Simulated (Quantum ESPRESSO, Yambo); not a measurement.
Planning a run of Yambo 5.3.0 on BP (F-43m). The input:

```
HF_and_locXC
gw0
dyson
ppa
em1d
rim_cut
RandQpts= 1000000
RandGvec= 1 RL
EXXRLvcs= 68 Ry
VXCRLvcs= 272 Ry
Chimod= "HARTREE"
% BndsRnXp
 1 | 101 |
%
NGsBlkXp= 15.5 Ry
% LongDrXp
 1 | 1 | 1 |
%
% GbndRnge
 1 | 101 |
%
DysSolver= "n"
ExtendOut
PPAPntXp= 27.21138 eV
% QPkrange
 1 | 8 | 1 | 8 |
%
GfnQPdb= "E < ./gw2_fix/ndb.QP"
```

```sh
OMP_NUM_THREADS=1 mpirun -n 4 yambo -F gw3.in -J gw3,gw1_W -C gw3 > gw3.log
```

The stored states that it reads are on a 4×4×4 mesh. Symmetry: F-43m, No. 216, cubic system. The conventional cell has a = 4.538 Å, b = 4.538 Å, c = 4.538 Å, α = 90.00°, β = 90.00°, γ = 90.00°. Nearest to B lie 4 P at 1.97 Å. P has 4 B at 1.97 Å nearest. Farther neighbours are not listed.

**Question.** How long will it take on 4 MPI ranks of Arm Neoverse V1, shared host, and how much memory?

It took 2.2 min; on shared hardware allow 65 s to 4.4 min. Peak host memory was 1.1 GiB.

The screening grows as filled bands × empty bands × pairs of k points, times the square of the screening basis for the matrix.

[Paths, hosts, dates, memory and timing lines, banners, echoed tables and standing remarks are left out of the program output.]

[Logs are printed without paths, hosts, clocks, repeated set-up lines and the standing remarks that a program may print on its own settings, such as how far it seeks lower states.]

[Runs of the session that timed out or met a known fault of the program may be left out.]

[Hosts, paths, dates, database ids (printed as entryN), source tags and the programs' standing remarks are cut or masked in the printed files.]

[This study's Quantum ESPRESSO runs used version 7.5.]
